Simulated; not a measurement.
# BaZrS3: which shell does photoemission see at 150 and 1486.7 eV? (LDA)

The valence band of BaZrS3 mixes several shells. Work out by hand which one leads the spectrum's area at each photon energy.

Filled states come from the projected DOS of the program (LDA, plane waves); cross sections σ and asymmetry parameters β are those of free atoms in a Dirac–Hartree–Slater calculation. A shell's area is states × σ × angular factor, which is 1 − β·P₂(cos θ)/2 for unpolarised light, with θ = 54.7° from the beam and P₂ = 0.001.

**At 150 eV** (states counted from 28.4 eV below the zero; other shells add 0.38 to the products' sum of 8.44):

| shell | filled states a cell | cross section (Mb an electron) | β | angular factor | product | share by hand (%) | share in the simulated spectrum (%) |
| --- | --- | --- | --- | --- | --- | --- | --- |
| Ba 5p | 23.42 | 0.0294 | 0.34 | 1.00 | 0.688 | 8 | 8 |
| S 3s | 21.03 | 0.0665 | 2.00 | 1.00 | 1.4 | 17 | 17 |
| S 3p | 58.59 | 0.0706 | 1.59 | 1.00 | 4.13 | 49 | 49 |
| Zr 4p | 23.50 | 0.0557 | 0.61 | 1.00 | 1.31 | 16 | 15 |
| Zr 4d | 11.24 | 0.047 | 0.43 | 1.00 | 0.528 | 6 | 6 |

**At 1486.7 eV** (states counted from 28.4 eV below the zero; other shells add 0.012 to the products' sum of 0.142):

| shell | filled states a cell | cross section (Mb an electron) | β | angular factor | product | share by hand (%) | share in the simulated spectrum (%) |
| --- | --- | --- | --- | --- | --- | --- | --- |
| Ba 5p | 23.42 | 0.00137 | 1.73 | 1.00 | 0.032 | 22 | 23 |
| S 3s | 21.03 | 0.000984 | 2.00 | 1.00 | 0.0207 | 15 | 15 |
| S 3p | 58.59 | 0.000255 | 1.12 | 1.00 | 0.0149 | 11 | 11 |
| Zr 4p | 23.50 | 0.00237 | 1.66 | 1.00 | 0.0557 | 39 | 39 |
| Zr 4d | 11.24 | 0.000564 | 1.19 | 1.00 | 0.00633 | 4 | 5 |

S 3p leads at 150 eV and Zr 4p at 1486.7 eV. Between the two energies σ of S 3p changes by a factor 0.0036 and that of Zr 4p by 0.043, so their ratio moves 12-fold in favour of the second. The simulated spectrum uses the same rule on the energy-resolved DOS, so the two share columns agree within a few points.

Only crystals where the two columns agree within 4 points and the lead is clear are worked in this form. Free-atom cross sections ignore the solid's final states, no escape depth or background enters, and the count of states a shell hangs on the projection.

Cost of the run (SCF, bands and DOS, LDA, BaZrS3, 20 atoms, k-mesh 4×2×4, cutoff 420 eV, dense mesh 6×4×6): 2.4 min of wall time on 4 threads of Arm Neoverse V2, shared host.
